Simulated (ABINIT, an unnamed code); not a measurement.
# Ruthenium: vibrational entropy S against temperature, fitted and tested on a withheld row

System: Ruthenium, 2 Ru in the cell, space group P6_3/mmc. Cell as run: a = 2.675, b = 2.675, c = 4.234 Å, angles 90.0, 90.0, 120.0°, 2 atoms.

Method: DFT LDA, scalar-relativistic, plane waves, PseudoDojo norm-conserving pseudopotentials (ABINIT 10.8.3). Settings shared by all rows: cutoff 40 Ha, 12×12×6 k-mesh, nonlocal form Legendre, Gaussian occupations, smearing width 0.01 Ha, 3×3×2 q-mesh, DOS mesh 19×19×11. The base run prints -0.33 GPa, mostly the error of a finite basis; the relaxation, with a smoothed and higher cutoff, had brought the cell to rest. λ is 0.56 by tetrahedra on the dense mesh and 0.45 by the unnamed code's sums without a broadening; neither is converged in the meshes. These are harmonic frequencies at zero temperature: anharmonic shifts and linewidths and thermal expansion are left out. The q mesh stands for a supercell only 8.0 Å across, so branches between the solved wavevectors are rough. The cutoff lies under the value recommended for these files.

Harmonic thermodynamic functions per atom, summed over the density of states scaled to three modes an atom; melting is ignored.

The table, with one value held back:

```csv
temperature (K),vibrational entropy S (J/mol-atom/K)
0,0.00
50,0.87
100,5.99
200,17.77
300,26.64
400,33.35
500,38.70
600,?
700,46.90
800,50.19
900,53.09
1000,55.70
```

Q: What vibrational entropy S should the row at temperature = 600 K hold? Fit a suitable law to the other rows.

**Law.** At high temperature the harmonic entropy is S = 3R [ln(T/θ₀) + 1] + b/T², with kθ₀ the geometric mean of ħω, so S − 3R ln T is a straight line in 1/T² (3R = 24.943 J/(mol K), T in K). Only rows from 300 K up are used. In symbols, S − 3R ln T = c0 + c1 (10⁴/T²), with vibrational entropy S in J/mol-atom/K.

**Fit.** Least squares on 7 rows: the means are 0.0388556 for 10⁴/T² and -116.326 for S − 3R ln T; the sums about the means are Sxx = 0.00819644 and Sxy = 0.0788926. So c1 = Sxy/Sxx = 9.6252 and c0 = -116.326 − c1 × 0.0388556 = -116.7.

| temperature (K) | 10⁴/T² | S − 3R ln T | computed | fit | computed − fit |
| --- | --- | --- | --- | --- | --- |
| 300 | 0.11111 | -115.6317 | 26.64 | 26.641 | -0.001 |
| 400 | 0.0625 | -116.0975 | 33.35 | 33.349 | 0.001 |
| 500 | 0.04 | -116.3135 | 38.70 | 38.698 | 0.002 |
| 700 | 0.020408 | -116.5062 | 46.90 | 46.903 | -0.003 |
| 800 | 0.015625 | -116.5469 | 50.19 | 50.187 | 0.003 |
| 900 | 0.012346 | -116.5849 | 53.09 | 53.094 | -0.004 |
| 1000 | 0.01 | -116.6029 | 55.70 | 55.699 | 0.001 |

The intercept is 3R (1 − ln θ₀), so θ₀ = exp(1 − c0/3R) = 293 K, or 203 cm⁻¹.

**Prediction.** At temperature = 600 K, 10⁴/T² = 0.027778, the fit gives S − 3R ln T = -116.4326, so the law predicts 43.129 J/mol-atom/K. The computed value is 43.13 J/mol-atom/K, within one unit of its last digit of the prediction. The row lies between fitted rows, so this is an interpolation.

Wall times in the study that this comes from, which may hold more runs than are used here (ABINIT, LDA, Ru, 2 atoms, k-mesh 12×12×6, cutoff 40 Ha), on shared hosts:

| run | q-mesh | hardware | wall time |
| --- | --- | --- | --- |
| single point | – | 16 MPI ranks of Arm Neoverse V2 | 9.1 s |
| phonons by linear response | 3×3×2 | 16 MPI ranks of Arm Neoverse V2 | 16 min |
| phonon density of states | 3×3×2 | 1 thread of Arm Neoverse V2 | 0.7 s |

Each time is that of one step. Some steps read the files of earlier runs, which need not all be listed here.

[Host names and launcher messages were left out of these logs when they were recorded.]

[Logs are printed without paths, hosts, clocks, repeated set-up lines and the standing remarks that a program may print on its own settings, such as how far it seeks lower states.]

[Hosts, paths, dates, database ids (printed as entryN), source tags and the programs' standing remarks are cut or masked in the printed files.]
